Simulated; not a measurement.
## LaCr2Si2C: parallel and opposed starts: cost of one run

PBEsol; plane-wave spin-polarised DFT, collinear, default PAW files, self-consistent single point. The cell holds 12 atoms.

The cell is doubled to 12 atoms to hold this order.

The input, input.yaml:

```yaml
crystal:
  lattice:
    - [4.02072533, 0.0, 0.0]
    - [0.0, 4.02072533, 0.0]
    - [0.0, 0.0, 11.11804596]
  atoms:
    - { symbol: La, position: [0.0, 0.0, 0.0] }
    - { symbol: La, position: [0.0, 0.0, 0.5] }
    - { symbol: Cr, position: [0.0, 0.5, 0.25], spin: 2.5 }
[... 3 atom lines left out ...]
    - { symbol: Si, position: [0.5, 0.5, 0.387651495] }
    - { symbol: Si, position: [0.5, 0.5, 0.887651495] }
    - { symbol: Si, position: [0.5, 0.5, 0.112348505] }
    - { symbol: Si, position: [0.5, 0.5, 0.612348505] }
    - { symbol: C, position: [0.0, 0.0, 0.25] }
    - { symbol: C, position: [0.0, 0.0, 0.75] }
magnetization:
  spin_polarized: true
kpoints:
  mp_grid: { grid: [10, 10, 4] }
hamiltonian:
  xc: pbesol
scf:
  occupations: { method: fermi_dirac, width: 0.15 }
  lower_state_search: "off"
checkpoint:
  write: ground.run
  compress: false
  write_wavefunctions: false
  write_every: 100000
```

Run with:

```sh
$ dft run input.yaml --threads 4 --pin off --max-ram 8192MiB --backend cpu --events-out ev --progress --plain --runs-dir out
```

The cutoff in use is 420 eV. For reference, a run of the same kind (6 atoms, 180 k-points, 35 bands, 1,771 plane waves and two spins; 31 SCF cycles) took 76 s and 1 GiB on the same hardware.

In doubt: warnings of the run leave room for a lower electronic state (in some of the runs), so energies may not be the lowest and differences between runs may mislead.

**Question.** How long does this run take on 4 threads of Arm Neoverse V1, shared host, and how much memory does it need?

A cutoff of 420 eV is a sphere of radius 10.5 Å⁻¹, so a cell of 180 Å³ holds about V·G³/6π² = 3,513 plane waves. Symmetry cuts the 10×10×4 mesh from 400 to 63 points. The run has 63 k-points, 71 bands, 3,533 plane waves and two spins. Taking the work of a cycle as k-points × spins × bands × plane waves, that is 1.4 times the reference, or 1.8 min at the reference's 31 cycles. The run needed 19 SCF cycles, which makes it about 66 s. One copy of the wavefunctions takes 0.47 GiB at 16 bytes a coefficient, against 0.33 GiB in the reference; grids, projectors and work arrays come on top. Measured: about 72 s, with a peak of 1.4 GiB. The estimate holds within 25 %.

[Logs and program files are shortened in this print: banners, set-up blocks, solver, clock and traceback lines can be left out without a mark of their own.]

[Logs are printed without paths, hosts, clocks, repeated set-up lines and the standing remarks that a program may print on its own settings, such as how far it seeks lower states.]

[Hosts, paths, dates, database ids (printed as entryN), source tags and the programs' standing remarks are cut or masked in the printed files.]

[Where a cell is said to come from a database of computed structures, the database is the Materials Project.]
